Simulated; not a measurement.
# GaP (F-43m): thermal expansion from first principles, part 3 of 4

Aim: the lattice, expansion, heat capacity and bulk modulus of GaP as it warms.

Measurements to reproduce:
- volume expansion coefficient 15.9 1e-6/K, heat capacity C_P per formula unit 44.2 J/mol/K and bulk modulus 88.7 GPa near room temperature (given in “High-Throughput Prediction of Finite-Temperature Properties using the Quasi-Harmonic Approximation”, 2016, arXiv:1603.06924)

DFT LDA, scalar-relativistic, plane waves, PAW.

So far, isothermal bulk modulus at 298 K (GPa): step 5 (phonons on strained cells, cutoff 487.2 eV, k-mesh 8×8×8) 86.7. Also gap on the k-mesh (eV): step 2 (a first coarse run) 1.49; step 3 (relaxation) 1.43; step 5 1.43. The relaxed cell has a = 5.391 Å (conventional setting).

### 6. The quasi-harmonic study, k-mesh 4×4×4, q-mesh 4×4×4

The study relaxes the crystal at several strains, solves the phonons on some of them and minimises the free energy at each temperature (static energy, vibrations, the electrons in a metal, and PV under a set pressure); the q-mesh sets how far the force constants reach.

The input, input.yaml:

```yaml
crystal:
  lattice:
    - [0.0, 2.6956500585, 2.6956500585]
    - [2.6956500585, 0.0, 2.6956500585]
    - [2.6956500585, 2.6956500585, 0.0]
  atoms:
    - { symbol: Ga, position: [0.0, 0.0, 0.0] }
    - { symbol: P, position: [0.25, 0.25, 0.25] }
kpoints:
  mp_grid: { grid: [4, 4, 4] }
hamiltonian:
  xc: lda
scf:
  occupations: { method: fixed }
output:
  eigenvalues: true
phonons:
  method: dfpt
  qmesh: [4, 4, 4]
  temperatures: { t_max: 800.0, t_step: 50 }
  thermal_expansion: {}
```

The run is started by

```console
dft run input.yaml --threads 4 --pin off --max-ram 16384MiB --backend cpu --events-out ev --progress --plain --runs-dir out
```

Numbers of over 12 decimals in the logs are rounded to 6 here.

The log of the run:

```text
[...]
Crystal: 2 atoms, lattice volume = 39.176 Å³
Basis set: ecut = 487.2 eV, 941 PW (Γ), exchange–correlation on 60×60×60 points (8 copies of the dense FFT grid, shifted against one another)
Bands: 13, of which v1, the nominal top of the filled ones, is band 9 counted from 1 (8 counted from 0)
Symmetry: 24 space group operations
[...]
k-points: 8 of 64 (time reversal used)
[...]
SCF iter   1: F=—  HF=-4433.615204 eV  |F-HF|=—  |Δ(HF+E_count)|=         —  Δρ=4.44e-3  dr2=6.18e-3  ethr=1.77e-3  ⟨swp⟩=5.0  Hψ=554  notcnv=0  defer=13
[...]
SCF iter   8: F=-4433.611800 eV  HF=-4433.611800 eV  |F-HF|=0.00e0  |Δ(HF+E_count)|=  9.28e-11  Δρ=1.18e-7  dr2=3.16e-12  ethr=1.00e-12  ⟨swp⟩=9.6  Hψ=711  notcnv=0
SCF 1 converged in 8 iterations: F = -4433.611800 eV  dr2 = 3.16e-12
[...]
relax step   1: F+E_penalty+E_count = -4433.61179977 eV  Δ(F+E_penalty+E_count) = +0.000e0 eV  max|allowed force component| = 3.701e-16 eV/Å  Δτ_max = 0.0000 Å  (8 SCF iters, accepted)
SCF converged after 8 iterations
Free energy (F): -4433.611800 eV
[...]
Internal energy: -4433.611800 eV  (E = F + TS)
E sigma→0 (E₀):  -4433.611800 eV
Fermi energy:    7.309120 eV
[...]
--- Stress (GPa, compression-positive) ---
        0.446861       0.000000       0.000000
        0.000000       0.446861       0.000000
        0.000000       0.000000       0.446861
  P = ⅓ Tr σ = 0.4469 GPa (4.469 kbar)
--- Band table (eV; the first three rows and the last of 8) ---
  k-point 0: bands = [... 5 lower, -5.4729, 7.3091, 7.3091, 7.3091, 9.1756, 11.0527, 11.0527, 11.0527]
  k-point 1: bands = [... 5 lower, -4.6610, 3.2832, 6.6004, 6.6004, 9.3857, 11.9420, 11.9420, 13.6422]
  k-point 2: bands = [... 5 lower, -3.2749, 0.3783, 6.1235, 6.1235, 8.8850, 11.8915, 11.8915, 15.3779]
  k-point 7: bands = [... 5 lower, -2.1960, 0.4938, 3.5120, 3.6518, 11.8834, 12.1984, 13.2736, 13.3322]
── thermal expansion: 3 new cells, 3 in all ──
thermal expansion: relaxation of cell 2
thermal expansion: relaxation of cell 3
── thermal expansion: 2 new cells, 5 in all ──
thermal expansion: relaxation of cell 4
thermal expansion: lower-state search of cell 4
thermal expansion: phonons of cell 4
thermal expansion: relaxation of cell 5
thermal expansion: phonons of cell 5
── thermal expansion: 5 new cells, 10 in all ──
thermal expansion: relaxation of cell 6
thermal expansion: relaxation of cell 7
thermal expansion: relaxation of cell 8
thermal expansion: relaxation of cell 9
thermal expansion: relaxation of cell 10
thermal expansion: phonons of cell 6
thermal expansion: phonons of cell 7
--- Relaxed structure (1 steps of the walk, 1 accepted, 0 SCFs on fresh bases) ---
  F+E_penalty+E_count = -4433.61179977 eV   max|allowed force component| = 3.701e-16 eV/Å
  atoms:
    - { symbol: Ga, position: [0.0, 0.0, 0.0] }
    - { symbol: P, position: [0.25, 0.25, 0.25] }
--- Thermal expansion: 10 cells in 3 rounds, 0 GPa ---
  no lower state was reached at cell 4
  without vibrations: a 3.81845, b 3.81845, c 3.81845 Å, V 39.3681 Å³, B 90.41 GPa
  at 0 K: a 3.82426, b 3.82426, c 3.82426 Å, V 39.5483 Å³, B 89.08 GPa
  zero-point expansion: a +0.152, b +0.152, c +0.152, V +0.458 %
[...]
0.00    3.82426    3.82426    3.82426    39.5483 |    0.00    0.00    0.00    0.00 |    7.44 |     0.000     0.000 |    89.08    89.08
   100.00    3.82434    3.82434    3.82434    39.5506 |    1.17    1.17    1.17    3.52 |   10.90 |    21.918    21.916 |    88.83    88.84
   200.00    3.82537    3.82537    3.82537    39.5826 |    3.91    3.91    3.91   11.74 |   13.79 |    37.573    37.515 |    88.02    88.16
   298.15    3.82710    3.82710    3.82710    39.6363 |    5.12    5.12    5.12   15.37 |       - |    43.630    43.483 |    87.06    87.36
   350.00    3.82815    3.82815    3.82815    39.6691 |    5.48    5.48    5.48   16.45 |   15.95 |    45.282    45.086 |    86.53    86.91
   450.00    3.83034    3.83034    3.83034    39.7372 |    5.93    5.93    5.93   17.79 |   16.77 |    47.177    46.885 |    85.50    86.03
   550.00    3.83267    3.83267    3.83267    39.8098 |    6.22    6.22    6.22   18.66 |   17.39 |    48.235    47.847 |    84.45    85.14
   650.00    3.83510    3.83510    3.83510    39.8856 |    6.44    6.44    6.44   19.32 |   17.88 |    48.902    48.416 |    83.40    84.23
   750.00    3.83761    3.83761    3.83761    39.9639 |    6.62    6.62    6.62   19.87 |   18.29 |    49.366    48.779 |    82.34    83.33
   800.00    3.83889    3.83889    3.83889    40.0038 |    6.71    6.71    6.71   20.12 |   18.48 |    49.551    48.913 |    81.81    82.88
[...]
vibrations' free energy: its fit passes through its cells
  the electrons' free energy at temperature is not in it: every band gap is over 0.83 eV
  free energies summed between the sampled wave vectors
[...]
band gaps on the cells' k-points are 1.339 to 1.459 eV
```

Run time: 68 s. Hardware: 4 threads of Intel Xeon Platinum 8375C at 2.90GHz (Ice Lake), shared host; peak memory 0.59 GiB; 3.7 min of CPU time.

A gap read on the k-mesh alone can miss the band edges.

This step gave:

* pressure: 0.4469 GPa
* gap on the k-mesh: 1.392 eV
* volume expansion coefficient at 298 K: 15.37 1e-6/K
* C_P at 298 K: 21.82 J/mol-atom/K
* entropy at 298 K: 25.88 J/mol-atom/K
* isothermal bulk modulus at 298 K: 87.06 GPa
* Grüneisen parameter at 298 K: 0.7348
* volume at 298 K: 19.82 Å³/atom
* principal linear expansion coefficients at 298 K: 5.125, 5.125, 5.125 1e-6/K

Strained cells of the study; zero-point energy where phonons were solved; the pressures are stresses at a fixed cutoff and can carry an offset from the finite basis. Expansion cells, by row:

| cell | \|a\| (Å) | \|b\| (Å) | \|c\| (Å) | V (Å³/atom) | E - E_lowest (meV/atom) | pressure, compression positive (GPa) | gap (eV) | zero-point energy (meV/atom) |
| --- | --- | --- | --- | --- | --- | --- | --- | --- |
| 1 | 3.812 | 3.812 | 3.812 | 19.59 | 0.133 | 0.433 | 1.392 | - |
| 2 | 3.843 | 3.843 | 3.843 | 20.06 | 1.98 | -1.661 | 1.44 | - |
| 3 | 3.782 | 3.782 | 3.782 | 19.13 | 4.718 | 2.76 | 1.341 | - |
| 4 | 3.819 | 3.819 | 3.819 | 19.69 | 0 | -0.032 | 1.402 | 46.43 |
| 5 | 3.838 | 3.838 | 3.838 | 19.98 | 1.26 | -1.338 | 1.433 | 45.68 |
| 6 | 3.828 | 3.828 | 3.828 | 19.83 | 0.301 | -0.672 | 1.417 | 46.07 |
| 7 | 3.846 | 3.846 | 3.846 | 20.12 | 2.604 | -1.894 | 1.446 | 45.34 |
| 8 | 3.781 | 3.781 | 3.781 | 19.11 | 5.029 | 2.856 | 1.339 | - |
| 9 | 3.8 | 3.8 | 3.8 | 19.4 | 1.219 | 1.365 | 1.371 | - |
| 10 | 3.86 | 3.86 | 3.86 | 20.34 | 5.766 | -2.758 | 1.459 | - |

Quasi-harmonic; a, b, c are the run's own cell vectors. Expansion, by row:

| T (K) | a (Å) | b (Å) | c (Å) | alpha (deg) | beta (deg) | gamma (deg) | cell volume (Å³/cell) | alpha_a (1e-6/K) | alpha_b (1e-6/K) | alpha_c (1e-6/K) | alpha_V (1e-6/K) | C_P (J/mol-atom/K) | C_V (J/mol-atom/K) | S (J/mol-atom/K) | B_T (GPa) | B_S (GPa) | Grueneisen | extrapolation | fit error (1e-6/K) |
| --- | --- | --- | --- | --- | --- | --- | --- | --- | --- | --- | --- | --- | --- | --- | --- | --- | --- | --- | --- |
| 0 | 3.824 | 3.824 | 3.824 | 60 | 60 | 60 | 39.55 | 0 | 0 | 0 | 0 | 0 | 0 | 0 | 89.08 | 89.08 | - | 0 | 0 |
| 50 | 3.824 | 3.824 | 3.824 | 60 | 60 | 60 | 39.55 | -0.07 | -0.07 | -0.07 | -0.22 | 4.67 | 4.67 | 2.094 | 89.04 | 89.04 | -0.049 | 0 | 0 |
| 100 | 3.824 | 3.824 | 3.824 | 60 | 60 | 60 | 39.55 | 1.17 | 1.17 | 1.17 | 3.52 | 10.96 | 10.96 | 7.336 | 88.83 | 88.84 | 0.34 | 0 | 0 |
| 150 | 3.825 | 3.825 | 3.825 | 60 | 60 | 60 | 39.56 | 2.78 | 2.78 | 2.78 | 8.33 | 15.74 | 15.73 | 12.74 | 88.46 | 88.53 | 0.558 | 0 | 0 |
| 200 | 3.825 | 3.825 | 3.825 | 60 | 60 | 60 | 39.58 | 3.91 | 3.91 | 3.91 | 11.74 | 18.79 | 18.76 | 17.73 | 88.02 | 88.16 | 0.657 | 0 | 0.01 |
| 250 | 3.826 | 3.826 | 3.826 | 60 | 60 | 60 | 39.61 | 4.65 | 4.65 | 4.65 | 13.95 | 20.66 | 20.61 | 22.14 | 87.54 | 87.76 | 0.707 | 0 | 0.01 |
| 298.1 | 3.827 | 3.827 | 3.827 | 60 | 60 | 60 | 39.64 | 5.12 | 5.12 | 5.12 | 15.37 | 21.82 | 21.74 | 25.88 | 87.06 | 87.36 | 0.735 | 0 | 0.01 |
| 300 | 3.827 | 3.827 | 3.827 | 60 | 60 | 60 | 39.64 | 5.14 | 5.14 | 5.14 | 15.42 | 21.85 | 21.78 | 26.02 | 87.04 | 87.34 | 0.736 | 0 | 0.01 |
| 350 | 3.828 | 3.828 | 3.828 | 60 | 60 | 60 | 39.67 | 5.48 | 5.48 | 5.48 | 16.45 | 22.64 | 22.54 | 29.45 | 86.53 | 86.91 | 0.754 | 0 | 0.01 |
| 400 | 3.829 | 3.829 | 3.829 | 60 | 60 | 60 | 39.7 | 5.73 | 5.73 | 5.73 | 17.2 | 23.19 | 23.07 | 32.51 | 86.02 | 86.47 | 0.767 | 0 | 0.01 |
| 450 | 3.83 | 3.83 | 3.83 | 60 | 60 | 60 | 39.74 | 5.93 | 5.93 | 5.93 | 17.79 | 23.59 | 23.44 | 35.26 | 85.5 | 86.03 | 0.776 | 0 | 0.01 |
| 500 | 3.831 | 3.831 | 3.831 | 60 | 60 | 60 | 39.77 | 6.09 | 6.09 | 6.09 | 18.26 | 23.89 | 23.72 | 37.77 | 84.98 | 85.58 | 0.784 | 0 | 0.01 |
| 550 | 3.833 | 3.833 | 3.833 | 60 | 60 | 60 | 39.81 | 6.22 | 6.22 | 6.22 | 18.66 | 24.12 | 23.92 | 40.05 | 84.45 | 85.14 | 0.79 | 0 | 0.01 |
| 600 | 3.834 | 3.834 | 3.834 | 60 | 60 | 60 | 39.85 | 6.34 | 6.34 | 6.34 | 19.01 | 24.3 | 24.08 | 42.16 | 83.92 | 84.69 | 0.795 | 0 | 0.01 |
| 650 | 3.835 | 3.835 | 3.835 | 60 | 60 | 60 | 39.89 | 6.44 | 6.44 | 6.44 | 19.32 | 24.45 | 24.21 | 44.11 | 83.4 | 84.23 | 0.8 | 0 | 0.01 |
| 700 | 3.836 | 3.836 | 3.836 | 60 | 60 | 60 | 39.92 | 6.54 | 6.54 | 6.54 | 19.61 | 24.58 | 24.31 | 45.93 | 82.87 | 83.78 | 0.804 | 0 | 0.02 |
| 750 | 3.838 | 3.838 | 3.838 | 60 | 60 | 60 | 39.96 | 6.62 | 6.62 | 6.62 | 19.87 | 24.68 | 24.39 | 47.63 | 82.34 | 83.33 | 0.807 | 0 | 0.03 |
| 800 | 3.839 | 3.839 | 3.839 | 60 | 60 | 60 | 40 | 6.71 | 6.71 | 6.71 | 20.12 | 24.78 | 24.46 | 49.22 | 81.81 | 82.88 | 0.811 | 0 | 0.04 |

The expansion coefficient by temperature; values in 1e-6/K:

| temperature (K) | volume | principal 1 |
| --- | --- | --- |
| 0 | 0 | 0 |
| 50 | -0.22 | -0.07 |
| 100 | 3.52 | 1.17 |
| 150 | 8.33 | 2.78 |
| 200 | 11.7 | 3.91 |
| 250 | 13.9 | 4.65 |
| 298 | 15.4 | 5.12 |
| 300 | 15.4 | 5.14 |
| 350 | 16.4 | 5.48 |
| 400 | 17.2 | 5.73 |
| 450 | 17.8 | 5.93 |
| 500 | 18.3 | 6.09 |
| 550 | 18.7 | 6.22 |
| 600 | 19.0 | 6.34 |
| 650 | 19.3 | 6.44 |
| 700 | 19.6 | 6.54 |
| 750 | 19.9 | 6.62 |
| 800 | 20.1 | 6.71 |

Changing the q-mesh (2×2×2 → 4×4×4) and the k-mesh (8×8×8 → 4×4×4) takes the volume expansion at 298 K from 11.3 to 15.4 × 10⁻⁶/K and B_T from 86.7 to 87.1 GPa.

### 7. Relaxing at another setting

The functional, the potentials or the cutoff change, so the crystal is relaxed again at the new setting.

input.yaml, the sections that differ from step 6:

```yaml
kpoints:
  mp_grid: { grid: [8, 8, 8] }
output:
  forces: true
  stress: true
  eigenvalues: true
  write_density: true
  write_potential: true
  elf: true
  volumetric_format: npy
basis:
  ecutwfc: 320.0
relax:
  adjacent_minimum: "off"
  f_tol: 0.001
  max_steps: 60
  cell: { stress_tol: 0.01 }
# crystal, hamiltonian, scf: as in step 6
# phonons: removed
```

The log of the run:

```text
Warning: basis.ecutwfc = 320 eV is below the records' recommended 420 eV, and the density's cutoff is lower with it unless basis.ecutrho_ratio is high enough to keep the records' density cutoff: compare with a run at a higher cutoff
[...]
Crystal: 2 atoms, lattice volume = 39.176 Å³
Basis set: ecut = 320 eV, 531 PW (Γ)
Bands: 13, of which v1, the nominal top of the filled ones, is band 9 counted from 1 (8 counted from 0)
Symmetry: 24 space group operations
[...]
k-points: 29 of 512 (time reversal used)
[...]
SCF iter   1: F=—  HF=-4433.707415 eV  |F-HF|=—  |Δ(HF+E_count)|=         —  Δρ=6.24e-3  dr2=1.57e-2  ethr=1.77e-3  ⟨swp⟩=5.0  Hψ=1985  notcnv=0  defer=47
[...]
SCF iter   6: F=-4433.699048 eV  HF=-4433.699048 eV  |F-HF|=2.81e-9  |Δ(HF+E_count)|=   3.30e-8  Δρ=4.42e-6  dr2=6.29e-9  ethr=5.56e-10  ⟨swp⟩=12.7  Hψ=2966  notcnv=0
SCF 1 converged in 6 iterations: F = -4433.699048 eV  dr2 = 6.29e-9
[...]
relax step   1: F+E_penalty+E_count = -4433.69904793 eV  Δ(F+E_penalty+E_count) = +0.000e0 eV  max|allowed force component| = 2.776e-16 eV/Å  Δτ_max = 0.0000 Å  P = -0.043 GPa  Ω = 39.176 Å³  (6 SCF iters, dr2 threshold 1.00e-7 eV, accepted)
Crystal: 2 atoms, lattice volume = 39.163 Å³
[...]
SCF iter   3: F=-4433.699260 eV  HF=-4433.699260 eV  |F-HF|=9.80e-10  |Δ(HF+E_count)|=   6.90e-9  Δρ=2.63e-6  dr2=2.03e-9  ethr=2.53e-11  ⟨swp⟩=9.0  Hψ=2474  notcnv=0
SCF 2 converged in 3 iterations: F = -4433.699260 eV  dr2 = 2.03e-9
relax step   2: F+E_penalty+E_count = -4433.69926042 eV  Δ(F+E_penalty+E_count) = -2.125e-4 eV  max|allowed force component| = 5.435e-17 eV/Å  Δτ_max = 0.0000 Å  P = -0.006 GPa  Ω = 39.163 Å³  energy of the carried Pulay correction = +2.106e-4 eV  (3 SCF iters, dr2 threshold 4.55e-9 eV, accepted)
[...]
SCF iter   7: F=-4433.699260 eV  HF=-4433.699260 eV  |F-HF|=9.09e-13  |Δ(HF+E_count)|=  9.09e-13  Δρ=3.50e-9  dr2=7.09e-15  ethr=1.00e-12  ⟨swp⟩=4.9  Hψ=1327  notcnv=0
SCF 3 converged in 7 iterations: F = -4433.699260 eV  dr2 = 7.09e-15
relax step   3: F+E_penalty+E_count = -4433.69926042 eV  Δ(F+E_penalty+E_count) = -2.892e-10 eV  max|allowed force component| = 7.112e-17 eV/Å  Δτ_max = 0.0000 Å  P = -0.014 GPa  Ω = 39.163 Å³  stress off target by 1.39e-2 GPa  SCF on the basis re-selected at this cell (its energy is not comparable with the rows above)  (7 SCF iters)
[...]
relax step   4: F+E_penalty+E_count = -4433.69933928 eV  Δ(F+E_penalty+E_count) = -7.887e-5 eV  max|allowed force component| = 8.442e-17 eV/Å  Δτ_max = 0.0000 Å  P = -0.002 GPa  Ω = 39.159 Å³  energy of the carried Pulay correction = +7.864e-5 eV  (3 SCF iters, dr2 threshold 4.83e-10 eV, accepted)
[...]
SCF iter   7: F=-4433.699339 eV  HF=-4433.699339 eV  |F-HF|=1.82e-12  |Δ(HF+E_count)|=  9.09e-13  Δρ=1.15e-8  dr2=5.64e-14  ethr=1.00e-12  ⟨swp⟩=4.7  Hψ=1302  notcnv=0
SCF 5 converged in 7 iterations: F = -4433.699339 eV  dr2 = 5.64e-14
relax step   5: F+E_penalty+E_count = -4433.69933928 eV  Δ(F+E_penalty+E_count) = -2.547e-11 eV  max|allowed force component| = 8.674e-17 eV/Å  Δτ_max = 0.0000 Å  P = -0.003 GPa  Ω = 39.159 Å³  stress off target by 3.15e-3 GPa  SCF on the basis re-selected at this cell (its energy is not comparable with the rows above)  (7 SCF iters)
[...]
SCF converged after 7 iterations
Free energy (F): -4433.699339 eV
[...]
Internal energy: -4433.699339 eV  (E = F + TS)
E sigma→0 (E₀):  -4433.699339 eV
Fermi energy:    7.264992 eV
[...]
--- Stress (GPa, compression-positive) ---
       -0.003148       0.000000       0.000000
        0.000000      -0.003148       0.000000
        0.000000       0.000000      -0.003148
  P = ⅓ Tr σ = -0.0031 GPa (-0.031 kbar)
--- Band table (eV; the first three rows and the last of 29) ---
  k-point 0: bands = [... 5 lower, -5.5073, 7.2650, 7.2650, 7.2650, 9.1562, 11.0446, 11.0446, 11.0446]
  k-point 1: bands = [... 5 lower, -5.2961, 5.5852, 7.0187, 7.0187, 9.7299, 11.4120, 11.4120, 11.6848]
  k-point 2: bands = [... 5 lower, -4.6944, 3.2558, 6.5621, 6.5621, 9.3765, 11.9323, 11.9323, 13.6182]
  k-point 28: bands = [... 5 lower, -2.2415, 0.4756, 3.4849, 3.6285, 11.8685, 12.1717, 13.2697, 13.3311]
--- Relaxed structure (3 steps of the walk, 3 accepted, 2 SCFs on fresh bases) ---
[...]
cell:  # Å, volume = 39.1586 Å³
    - [0, 2.695250, 2.695250]
    - [2.695250, 0, 2.695250]
    - [2.695250, 2.695250, 0]
  atoms:
    - { symbol: Ga, position: [0, 0, 0] }
    - { symbol: P, position: [0.250000, 0.250000, 0.250000] }
```

Wall time 2.1 s (4 threads); peak memory 0.37 GiB; 7 s of CPU time.

Little changed from the start: no atom moved by 0.005 Å and no cell edge by 0.1 %.

This step gave:

| Item | Value |
| --- | --- |
| pressure | -0.003148 GPa |
| gap on the k-mesh | 1.437 eV |
| volume per atom | 19.58 Å³ |

Electrostatic potential energy in the ac plane of a cell with a along [110], b along [-110] and c along [001] of the cube at fractional y = 0.000, with atoms of Ga and P within 0.2 Å of it. With pseudopotentials it is smooth inside the atoms' cores, unlike the true potential.

Ten even steps from '0' (-55 eV) to '9' (11 eV), each cell a mean:
```
657888887565689889865
668854588666787447876
888610168888873003788
998500058999972002799
999721379999984115899
999876789999998778999
999999999999999999999
999999999999999999999
999999999999999999999
999999999999999999999
999999999999999999999
789999999877899999987
567999997655689999865
657999996566689999866
```
Columns run along a (7.6 Å; values clipped at the 3rd and 97th percentile), rows up along c (5.4 Å), edges of the conventional cell, whose origin can differ from the input's. Atoms in or near the plane, at fractional coordinates: Ga at (0.50, 0.00), Ga at (0.00, 0.00), P at (0.75, 0.75), P at (0.25, 0.75).

ELF in the ac plane of a cell with a along [110], b along [-110] and c along [001] of the cube at fractional y = 0.000, with atoms of Ga and P within 0.2 Å of it. It is the smooth field of the valence electrons, not physical close to the nuclei.

Ten even steps from '0' (0.01) to '9' (0.87), each cell a mean:
```
013788873100258888520
236997996312489889842
358951598533798228973
258810288523785005873
136753576311576447741
014788864100257887520
001467641000035765200
000123210000001221000
000000000000000000000
110000000111000000001
221000001222210000122
222100012222220000222
122211122211222112221
112444442010234444310
```
Columns run along a (7.6 Å), rows up along c (5.4 Å), edges of the conventional cell, whose origin can differ from the input's. Atoms in or near the plane, at fractional coordinates: Ga at (0.50, 0.00), Ga at (0.00, 0.00), P at (0.75, 0.75), P at (0.25, 0.75).

Valence density in the ac plane of a cell with a along [110], b along [-110] and c along [001] of the cube at fractional y = 0.000, with atoms of Ga and P within 0.2 Å of it. It is the smooth field of the valence electrons, not physical close to the nuclei.

Ten steps, logarithmic in the rise over the least value, from '_' (0 e/Å³) to '@' (34 e/Å³), each cell a mean:
```
%%++::..........::++%%##--............--##
--::::::::::::::::::----::::::::::::::::--
......::::..::::..........::::....::::....
____..::..__..::..______....::____::....__
____....::..::....________..::....::..____
______....::....____________........______
__________..__________________....________
__________________________________________
__________________________________________
__________________________________________
__________________________________________
::..______________..::....____________....
**--..__________..--**++::__________..::++
@@**::..______..::**@@%%==..________..==%%
```
Columns run along a (7.6 Å), rows up along c (5.4 Å), edges of the conventional cell, whose origin can differ from the input's. Atoms in or near the plane, at fractional coordinates: Ga at (0.50, 0.00), Ga at (0.00, 0.00), P at (0.75, 0.75), P at (0.25, 0.75).

The residual pressure is -0.0031 GPa, small enough for phonons.

[end of part 3 of 4]

[Logs are printed without paths, hosts, clocks, repeated set-up lines and the standing remarks that a program may print on its own settings, such as how far it seeks lower states.]

[Hosts, paths, dates, database ids (printed as entryN), source tags and the programs' standing remarks are cut or masked in the printed files.]

[A step with changed settings may run another functional than the one named; its input shows which.]
